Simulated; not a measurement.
# Simulated XPS, UPS and emission spectra of MgSe, part 2 of 4

Wanted: projected DOS of MgSe, weighted into photoemission and X-ray emission spectra, at several levels of theory.

DFT, PBEsol, plane-wave PAW, default files, scalar-relativistic (the session's first sound run).

So far. Step 2 (Self-consistent run, DOS and bands): At this level the gap is 1.78 eV on the path.

The database entry behind the starting cell differs from later determinations by our own check (0.1 to 0.3 % short, probably kX units), so it need not match the best structure at ambient conditions.

**3. With spin–orbit coupling**

This step: DFT, PBEsol, plane-wave PAW, default files, with spin-orbit coupling.

Spin–orbit coupling splits and shifts levels of heavy atoms, so the bands are solved again with spinors.

input.yaml reads:

```yaml
crystal:
  lattice:
    - [0.0, 2.7255, 2.7255]
    - [2.7255, 0.0, 2.7255]
    - [2.7255, 2.7255, 0.0]
  atoms:
    - { symbol: Se, position: [0.5, 0.5, 0.5] }
    - { symbol: Mg, position: [0.0, 0.0, 0.0] }
kpoints:
  mp_grid: { grid: [10, 10, 10] }
  band_path:
    path:
      - [[0.0, 0.0, 0.0], [0.5, 0.0, 0.5], [0.625, 0.25, 0.625]]
      - [[0.375, 0.375, 0.75], [0.0, 0.0, 0.0], [0.5, 0.5, 0.5], [0.5, 0.25, 0.75], [0.5, 0.0, 0.5]]
    npoints: 15
scf:
  occupations: { method: fermi_dirac, width: 0.02 }
  n_extra_bands: 16
hamiltonian:
  xc: pbesol
  pseudopotentials: { kind: paw_fr }
output:
  forces: true
  stress: true
  dos:
    projected: true
    de: 0.05
    e_range: [-36, 12]
    nscf_kmesh: { grid: [16, 16, 16] }
    method: { smearing: { sigma: 0.08, scheme: gaussian } }
  fatbands: true
magnetization:
  noncollinear: true
  spin_orbit: true
```

Launch:

```console
dft run input.yaml --threads 2 --pin off --max-ram 4096MiB --backend cpu --events-out ev --progress --plain --runs-dir out
```

Numbers of over 12 decimals in the logs are rounded to 6 here.

The log of the run:

```text
[...]
non-collinear run that drives no moment, with spin-orbit: no starting moment large enough to seed its density (crystal.atoms[].spin), no starting occupations that ask for one, no magnetisation constraint and no magnetic field, so the semilocal B_xc is pinned to zero
Crystal: 2 atoms, lattice volume = 40.492 Å³
Basis set: ecut = 420 eV, 749 PW (Γ), exchange–correlation on 54×54×54 points (8 copies of the dense FFT grid, shifted against one another)
Bands: 42, of which v1, the nominal top of the filled ones, is band 26 counted from 1 (25 counted from 0)
Symmetry: 48 space group operations + 48 with time reversal
[...]
k-points: 47 of 1000
Projection manifold: j_resolved (fully-relativistic pseudo-atomic orbitals)
[...]
SCF iter   1: F=—  HF=-7339.155147 eV  |F-HF|=—  |Δ(HF+E_count)|=         —  Δρ=4.57e-2  dr2=5.16e-1  dr2_m=0.00e0 (ungated)  ethr=3.10e-3  |M|=0.00e0 ∫|m|=0.00e0 μB  |m|>n=0.0e0 m-floor=0.0e0 τ_xc=0.0e0  β_m=0.30  ⟨swp⟩=6.6  Hψ=6129  notcnv=0  defer=202
[...]
SCF iter   7: F=-7338.979399 eV  HF=-7338.979399 eV  |F-HF|=3.49e-10  |Δ(HF+E_count)|=   7.38e-8  Δρ=2.04e-6  dr2=1.44e-9  dr2_m=0.00e0 (ungated)  ethr=3.71e-10  |M|=0.00e0 ∫|m|=0.00e0 μB  |m|>n=0.0e0 m-floor=0.0e0 τ_xc=0.0e0  ⟨swp⟩=2.0  Hψ=2913  notcnv=0
SCF 1 converged in 7 iterations: F = -7338.979399 eV  dr2 = 1.44e-9
[...]
NSCF: frozen V_eff on 92 k-points
[...]
SCF converged after 7 iterations
Magnetization: |M| = 0.0000 μB,  M = (+0.0000, +0.0000, +0.0000) μB
Absolute magnetization: 0.0000 μB (∫|m|)
  site 0: m = (+0.0000, +0.0000, +0.0000) μB, |m| = 0.0000 μB  (R = 1.12 Å)
  site 1: m = (+0.0000, +0.0000, +0.0000) μB, |m| = 0.0000 μB  (R = 1.12 Å)
Free energy (F): -7338.979399 eV
[...]
Internal energy: -7338.979399 eV  (E = F + TS)
E sigma→0 (E₀):  -7338.979399 eV
Fermi energy:    8.629567 eV
[...]
--- Stress (GPa, compression-positive) ---
       -0.037138      -0.000000      -0.000000
       -0.000000      -0.037138       0.000000
       -0.000000      -0.000000      -0.037138
  P = ⅓ Tr σ = -0.0371 GPa (-0.371 kbar)
--- Band table (eV; the first three rows and the last of 47) ---
  k-point 0: bands = [... 22 lower, 7.8147, 7.8147, 7.8147, 7.8147, 10.1758, 10.1758, 15.0266, 15.0266, ... 12 higher]
  k-point 1: bands = [... 22 lower, 7.5034, 7.5034, 7.7456, 7.7456, 10.9074, 10.9074, 14.7533, 14.7533, ... 12 higher]
  k-point 2: bands = [... 22 lower, 7.3128, 7.3128, 7.5789, 7.5789, 11.6396, 11.6396, 14.9023, 14.9023, ... 12 higher]
  k-point 46: bands = [... 22 lower, 4.6968, 4.6968, 5.1781, 5.1781, 11.7661, 11.7661, 14.0580, 14.0580, ... 12 higher]
```

The job ended after 50 s (2 threads of Arm Neoverse V1, shared host; peak memory 0.51 GiB).

This step gave:

```yaml
free_energy: -7338.9794 eV
fermi_energy: 8.630 eV
pressure: -0.03714 GPa
gap_on_the_k_mesh: 1.635 eV
share_of_occupied_states_in_no_projected_shell: 0.0191 of the occupied states in the window
gap_on_the_path: 1.635 eV
least_direct_gap_on_the_path: 2.361 eV
```

The electronic bands at the labelled points (eV, zero at the valence-band maximum; v1 is the highest filled band, c1 the lowest empty one):

| point | v4 | v3 | v2 | v1 | c1 | c2 | c3 | c4 |
| --- | --- | --- | --- | --- | --- | --- | --- | --- |
| Γ | 0.00 | 0.00 | 0.00 | 0.00 | 2.36 | 2.36 | 7.21 | 7.21 |
| 0.47 of the way | -1.21 | -1.21 | -0.98 | -0.98 | 4.10 | 4.10 | 5.03 | 5.03 |
| X | -2.04 | -2.04 | -1.83 | -1.83 | 1.64 | 1.64 | 3.71 | 3.71 |
| 0.53 of the way | -2.62 | -2.62 | -1.82 | -1.82 | 2.18 | 2.18 | 4.44 | 4.44 |
| U | -3.50 | -3.50 | -1.58 | -1.58 | 2.86 | 2.86 | 6.07 | 6.07 |
| jump to K | -3.50 | -3.50 | -1.58 | -1.58 | 2.86 | 2.86 | 6.07 | 6.07 |
| 0.53 of the way | -1.56 | -1.56 | -0.36 | -0.36 | 5.00 | 5.00 | 6.39 | 6.39 |
| Γ | 0.00 | 0.00 | 0.00 | 0.00 | 2.36 | 2.36 | 7.21 | 7.21 |
| 0.53 of the way | -0.63 | -0.63 | -0.36 | -0.36 | 3.88 | 3.88 | 6.78 | 6.78 |
| L | -0.86 | -0.86 | -0.60 | -0.60 | 3.57 | 3.57 | 5.92 | 5.92 |
| 0.47 of the way | -2.27 | -2.27 | -1.27 | -1.27 | 4.63 | 4.63 | 5.08 | 5.08 |
| W | -3.42 | -3.42 | -2.70 | -2.70 | 4.39 | 4.39 | 6.79 | 6.79 |
| 0.47 of the way | -2.62 | -2.62 | -2.38 | -2.38 | 2.88 | 2.88 | 4.97 | 4.97 |
| X | -2.04 | -2.04 | -1.83 | -1.83 | 1.64 | 1.64 | 3.71 | 3.71 |

Of the projections kept (Se s, Se p, Mg s, not projected), the largest for each band there; the rest of the weight can lie on other orbitals:

| point | v4 | v3 | v2 | v1 | c1 | c2 | c3 | c4 |
| --- | --- | --- | --- | --- | --- | --- | --- | --- |
| Γ | Se p 0.99 | Se p 0.99 | Se p 0.99 | Se p 0.99 | Mg s 0.62 | Mg s 0.62 | not projected 1.00 | not projected 1.00 |
| X | Se p 0.97 | Se p 0.97 | Se p 0.97 | Se p 0.97 | Mg s 0.93 | Mg s 0.93 | not projected 1.00 | not projected 1.00 |
| U | Se p 0.81 | Se p 0.81 | Se p 0.97 | Se p 0.97 | Mg s 0.61 | Mg s 0.61 | not projected 0.79 | not projected 0.79 |
| K | Se p 0.81 | Se p 0.81 | Se p 0.97 | Se p 0.97 | Mg s 0.61 | Mg s 0.61 | not projected 0.79 | not projected 0.79 |
| Γ | Se p 0.99 | Se p 0.99 | Se p 0.99 | Se p 0.99 | Mg s 0.62 | Mg s 0.62 | not projected 1.00 | not projected 1.00 |
| L | Se p 0.99 | Se p 0.99 | Se p 0.99 | Se p 0.99 | not projected 0.99 | not projected 0.99 | not projected 1.00 | not projected 1.00 |

The DOS has structure finer than the step of the table below, so its rows give means over 1 eV, whole bins alone (the curve runs from -14.8 to 10.6 eV). Peaks (eV: height): total -11.8: 3.26, -4.2: 2.50, -1.4: 2.08, 4.3: 2.05; Se 4p -4.2: 2.07, -2.5: 1.29, -1.7: 1.89, -1.4: 1.98; Se 4s -11.8: 3.16; Mg 3s -4.2: 0.335, 3.2: 0.429, 3.9: 0.570, 4.3: 0.653; Mg 3p* 5.7: 1.68, 6.6: 1.55, 6.9: 1.67, 10.0: 1.56.

* holds the states left over by the projection beside any projected weight of its own. The DOS by E, zero at the valence-band maximum; means over each step; values in states/eV/cell:

| E (eV) | total | Se 4p | Se 4s | Mg 3s | Mg 3p* |
| --- | --- | --- | --- | --- | --- |
| -14 | 0 | 0 | 0 | 0 | 0 |
| -13 | 0.246 | 0.00218 | 0.174 | 0.0696 | 1.0e-5 |
| -12 | 1.74 | 0.0142 | 1.61 | 0.109 | 0.00512 |
| -11 | 0.0115 | 1.9e-5 | 0.0112 | 1.7e-4 | 4.4e-5 |
| -10 | 0 | 0 | 0 | 0 | 0 |
| -9 | 0 | 0 | 0 | 0 | 0 |
| -8 | 0 | 0 | 0 | 0 | 0 |
| -7 | 0 | 0 | 0 | 0 | 0 |
| -6 | 0 | 0 | 0 | 0 | 0 |
| -5 | 0.330 | 0.246 | 0.00428 | 0.0782 | 0.00161 |
| -4 | 1.36 | 1.11 | 0.0418 | 0.194 | 0.0160 |
| -3 | 0.883 | 0.774 | 0.0238 | 0.0596 | 0.0255 |
| -2 | 1.52 | 1.41 | 0.0123 | 0.0524 | 0.0528 |
| -1 | 1.64 | 1.58 | 0.00428 | 0.0102 | 0.0476 |
| 0 | 0.263 | 0.257 | 5.2e-4 | 6.2e-4 | 0.00466 |
| 1 | 1.0e-4 | 0 | 4.7e-6 | 9.3e-5 | 2.2e-6 |
| 2 | 0.0988 | 0.00700 | 0.00398 | 0.0796 | 0.00815 |
| 3 | 0.397 | 0.0491 | 0.0176 | 0.242 | 0.0886 |
| 4 | 1.22 | 0.141 | 0.0452 | 0.430 | 0.603 |
| 5 | 0.953 | 0.0680 | 0.0171 | 0.156 | 0.711 |
| 6 | 1.37 | 0.0579 | 0.00578 | 0.0934 | 1.21 |
| 7 | 1.44 | 0.0494 | 0.00763 | 0.0710 | 1.31 |
| 8 | 1.37 | 0.0608 | 0.00762 | 0.103 | 1.20 |
| 9 | 1.14 | 0.0594 | 0.00331 | 0.115 | 0.964 |
| 10 | 0.989 | 0.0207 | 0.00178 | 0.0276 | 0.939 |

Maxima picked by a test of local sharpness, so broad peaks and shoulders can be missing; peaks within 0.45 eV of a curve's cut are left out. Valence peaks, by row:

| photon energy (eV) | binding energy (eV) | height (% of the maximum within 13 eV) | main shell | its share (%) |
| --- | --- | --- | --- | --- |
| 21.2 | 4.131 | 88.84 | Se 4p | 98.93 |
| 21.2 | 2.881 | 48.84 | Se 4p | 99.57 |
| 21.2 | 2.431 | 62.92 | Se 4p | 99.58 |
| 21.2 | 1.631 | 95.59 | Se 4p | 99.84 |
| 21.2 | 1.331 | 100 | Se 4p | 99.9 |
| 21.2 | 0.9807 | 95.45 | Se 4p | 99.95 |
| 60 | 11.83 | 100 | Se 4s | 96.91 |
| 60 | 4.131 | 30.14 | Se 4p | 55.5 |
| 60 | 3.431 | 12.46 | Se 4p | 56.04 |
| 60 | 2.981 | 13.68 | Se 4p | 65.72 |
| 60 | 2.431 | 16.68 | Se 4p | 71.52 |
| 60 | 1.931 | 20.41 | Se 4p | 80.29 |
| 60 | 1.681 | 21.57 | Se 4p | 84.15 |
| 60 | 1.331 | 21.54 | Se 4p | 88.3 |
| 60 | 1.031 | 19.79 | Se 4p | 91.31 |
| 600 | 11.83 | 100 | Se 4s | 98.25 |
| 600 | 4.131 | 73.37 | Se 4p | 90.25 |
| 600 | 2.931 | 39.05 | Se 4p | 93.52 |
| 600 | 2.431 | 49.71 | Se 4p | 94.97 |
| 600 | 1.681 | 73.27 | Se 4p | 98.04 |
| 600 | 1.331 | 76.23 | Se 4p | 98.73 |
| 600 | 0.9807 | 72.42 | Se 4p | 99.25 |
| 1487 | 11.83 | 100 | Se 4s | 98.77 |
| 1487 | 4.131 | 58.74 | Se 4p | 90.26 |
| 1487 | 2.931 | 31.4 | Se 4p | 93.11 |
| 1487 | 2.431 | 39.87 | Se 4p | 94.8 |
| 1487 | 1.681 | 58.63 | Se 4p | 98.08 |
| 1487 | 1.331 | 61.01 | Se 4p | 98.77 |
| 1487 | 0.9807 | 57.97 | Se 4p | 99.27 |
| 8048 | 11.83 | 100 | Se 4s | 99.59 |
| 8048 | 4.131 | 18.97 | Se 4p | 78.58 |
| 8048 | 2.931 | 9.99 | Se 4p | 82.29 |
| 8048 | 2.431 | 12.25 | Se 4p | 86.76 |
| 8048 | 1.681 | 17.01 | Se 4p | 95.08 |
| 8048 | 1.331 | 17.53 | Se 4p | 96.66 |
| 8048 | 0.9807 | 16.53 | Se 4p | 97.9 |

Spectra as before, but with a recipe of its own (widths, and in some runs the light), which changes peak heights and what is resolved: Gaussian 0.1 eV, Lorentzian 0.05 eV plus 0.03 times the binding energy, linear light, analyser at 10°, Fermi edge at 20 K; some photon energies differ too.

Side by side:

| quantity | this run | base run | difference |
| --- | --- | --- | --- |
| gap on the path (eV) | 1.6353 | 1.7751 | -0.140 |
| least direct gap on the path (eV) | 2.361 | 2.4993 | -0.138 |
| gap on the k-mesh (eV) | 1.6353 | 1.7751 | -0.140 |

The two runs differ clearly in the gap on the path: 1.64 eV against 1.78 eV.

**4. A hybrid functional**

This step: DFT, PBE0, plane-wave PAW, default files, scalar-relativistic.

Exact exchange corrects much of the semilocal gap error, at a far higher cost.

input.yaml reads:

```yaml
crystal:
  lattice:
    - [0.0, 2.7255, 2.7255]
    - [2.7255, 0.0, 2.7255]
    - [2.7255, 2.7255, 0.0]
  atoms:
    - { symbol: Se, position: [0.5, 0.5, 0.5] }
    - { symbol: Mg, position: [0.0, 0.0, 0.0] }
kpoints:
  mp_grid: { grid: [8, 8, 8] }
scf:
  occupations: { method: fermi_dirac, width: 0.02 }
  n_extra_bands: 8
hamiltonian:
  xc: pbe0
  pseudopotentials: { kind: paw }
output:
  forces: true
  dos:
    projected: true
    de: 0.05
    e_range: [-36, 12]
    method: { smearing: { sigma: 0.15, scheme: gaussian } }
```

The log of the run:

```text
[...]
Crystal: 2 atoms, lattice volume = 40.492 Å³
Basis set: ecut = 420 eV, 749 PW (Γ), exchange–correlation on 54×54×54 points (8 copies of the dense FFT grid, shifted against one another)
Bands: 21, of which v1, the nominal top of the filled ones, is band 13 counted from 1 (12 counted from 0)
Symmetry: 48 space group operations
[...]
k-points: 29 of 512
[...]
SCF iter   1: F=—  HF=-7395.354794 eV  |F-HF|=—  |Δ(HF+E_count)|=         —  Δρ=1.10e-3  dr2=8.55e-4  ethr=1.77e-3  ⟨swp⟩=8.9  Hψ=2833  notcnv=0
[...]
SCF iter   2: F=-7395.354572 eV  HF=-7395.354559 eV  |F-HF|=1.27e-5  |Δ(HF+E_count)|=   2.36e-4  Δρ=3.36e-4  dr2=2.50e-5  ethr=9.74e-8  ⟨swp⟩=2.2  Hψ=2660  notcnv=0  defer=5
SCF 1 stopped early in 2 iterations: F = -7395.354572 eV  dr2 = 2.50e-5
[...]
Frozen-core exchange: fock
SCF iter   1: F=—  HF=-7397.465834 eV  |F-HF|=—  |Δ(HF+E_count)|=         —  Δρ=3.76e-3  dr2=3.81e-3  ethr=9.63e-7  ⟨swp⟩=6.0  Hψ=2685  notcnv=0
[...]
SCF iter   6: F=-7397.465265 eV  HF=-7397.465266 eV  |F-HF|=1.13e-6  |Δ(HF+E_count)|=   7.47e-5  Δρ=5.98e-5  dr2=1.93e-6  ethr=4.13e-9  ⟨swp⟩=4.0  Hψ=1609  notcnv=0
SCF 2 stopped early in 6 iterations: F = -7397.465265 eV  dr2 = 1.93e-6
hybrid outer 1: dexx = +5.758e-3 eV, tail = 7.03e-5 eV
Frozen-core exchange: fock
SCF iter   1: F=—  HF=-7397.465391 eV  |F-HF|=—  |Δ(HF+E_count)|=         —  Δρ=3.87e-5  dr2=6.35e-7  ethr=1.35e-6  ⟨swp⟩=3.0  Hψ=1249  notcnv=0
[...]
SCF iter   3: F=-7397.465391 eV  HF=-7397.465391 eV  |F-HF|=4.97e-10  |Δ(HF+E_count)|=   3.91e-8  Δρ=6.08e-6  dr2=6.43e-8  ethr=4.04e-10  ⟨swp⟩=3.0  Hψ=1130  notcnv=0
SCF 3 converged in 3 iterations: F = -7397.465391 eV  dr2 = 6.43e-8
  Residual-converged pass: ⟨swp⟩=2.7  Hψ=1270  notcnv=0  max |occ|·‖R‖ = 6.6e-6 eV (tolerance 6.7e-6 eV)  dr2=6.44e-8  dr2_onsite=2.34e-9  max |Δocc| = 0.0e0
hybrid outer 2: dexx = +3.257e-7 eV, tail = 1.57e-7 eV, Δε = 3.99e-3 eV (about 4.51e-4 eV left of the loop's levels)
hybrid SCF converged: 2 outer / 9 inner (+2 warm-up), last move |dexx| = 3.26e-7 eV, tail = 1.57e-7 eV
Stability not checked: this state was not tested for a lower state beside it, because the functional holds exact exchange (a hybrid, or Hartree-Fock), whose exchange loop this test does not read (fock_operator; see scf.lower_state_search)
Free energy (F): -7397.465391 eV
Frozen-core exchange: fock
[...]
Internal energy: -7397.465391 eV  (E = F + TS)
E sigma→0 (E₀):  -7397.465391 eV
Fermi energy:    8.523264 eV
[...]
--- Band table (eV; the first three rows and the last of 29) ---
  k-point 0: bands = [... 9 lower, -7.4005, 6.8397, 6.8397, 6.8397, 11.1001, 15.9869, 15.9869, 15.9869, ... 4 higher]
  k-point 1: bands = [... 9 lower, -7.2511, 5.5657, 6.7270, 6.7270, 12.0752, 15.6656, 16.2404, 16.2404, ... 4 higher]
  k-point 2: bands = [... 9 lower, -6.8494, 3.5568, 6.4832, 6.4832, 12.6196, 15.7084, 15.7084, 16.5054, ... 4 higher]
  k-point 28: bands = [... 9 lower, -5.7268, 3.1626, 3.1626, 4.0839, 13.1101, 15.6992, 16.1799, 16.1799, ... 4 higher]
```

It took 19 s on 2 threads; peak memory 2.3 GiB.

This step gave:

```yaml
free_energy: -7397.4654 eV
fermi_energy: 8.523 eV
gap_on_the_k_mesh: 3.366 eV
share_of_occupied_states_in_no_projected_shell: 0.0167 of the occupied states in the window
```

Maxima picked by a test of local sharpness, so broad peaks and shoulders can be missing; peaks within 0.45 eV of a curve's cut are left out. Valence peaks, by row:

| photon energy (eV) | binding energy (eV) | height (% of the maximum within 13 eV) | main shell | its share (%) |
| --- | --- | --- | --- | --- |
| 21.2 | 4.366 | 76.4 | Se 4p | 99.01 |
| 21.2 | 3.266 | 45.52 | Se 4p | 99.56 |
| 21.2 | 2.416 | 77.3 | Se 4p | 99.72 |
| 21.2 | 1.366 | 100 | Se 4p | 99.89 |
| 21.2 | 0.8164 | 90.68 | Se 4p | 99.96 |
| 40.8 | 12.87 | 52.85 | Se 4s | 92.25 |
| 40.8 | 4.366 | 84.37 | Se 4p | 87.66 |
| 40.8 | 3.316 | 47.66 | Se 4p | 92.69 |
| 40.8 | 2.416 | 79.12 | Se 4p | 95.26 |
| 40.8 | 1.366 | 100 | Se 4p | 97.67 |
| 40.8 | 0.8164 | 89.73 | Se 4p | 98.76 |
| 1487 | 12.82 | 100 | Se 4s | 98.54 |
| 1487 | 4.366 | 59.22 | Se 4p | 90.41 |
| 1487 | 3.316 | 34.29 | Se 4p | 93.27 |
| 1487 | 2.416 | 56.75 | Se 4p | 96.17 |
| 1487 | 1.366 | 71.93 | Se 4p | 98.31 |
| 8048 | 12.82 | 100 | Se 4s | 99.51 |
| 8048 | 4.366 | 19.14 | Se 4p | 78.4 |
| 8048 | 2.416 | 17.04 | Se 4p | 89.73 |
| 8048 | 1.366 | 20.83 | Se 4p | 95.15 |
| 9252 | 12.82 | 100 | Se 4s | 99.55 |
| 9252 | 4.366 | 17.11 | Se 4p | 76.26 |
| 9252 | 2.416 | 15.03 | Se 4p | 88.48 |
| 9252 | 1.366 | 18.24 | Se 4p | 94.5 |

Spectra as before, but with a recipe of its own (widths, and in some runs the light), which changes peak heights and what is resolved: Gaussian 0.1 eV, Lorentzian 0.2 eV plus 0.03 times the binding energy, linear light, analyser at 0°, Fermi edge at 77 K; some photon energies differ too.

Side by side:

| quantity | this run | base run | difference |
| --- | --- | --- | --- |
| gap on the k-mesh (eV) | 3.3661 | 1.7751 | 1.59 |

The two runs differ clearly in the gap on the k-mesh: 3.37 eV against 1.78 eV.

(Part 2 of 4 ends here.)

[Logs are printed without paths, hosts, clocks, repeated set-up lines and the standing remarks that a program may print on its own settings, such as how far it seeks lower states.]

[Hosts, paths, dates, database ids (printed as entryN), source tags and the programs' standing remarks are cut or masked in the printed files.]

[Maps of the electrostatic potential energy from the program leave out the sawtooth potential of an applied field or a dipole correction, so their vacuum need not be flat; work functions include it.]

[Peak lists hold at most the 14 tallest peaks of each spectrum; further lines can be left out.]
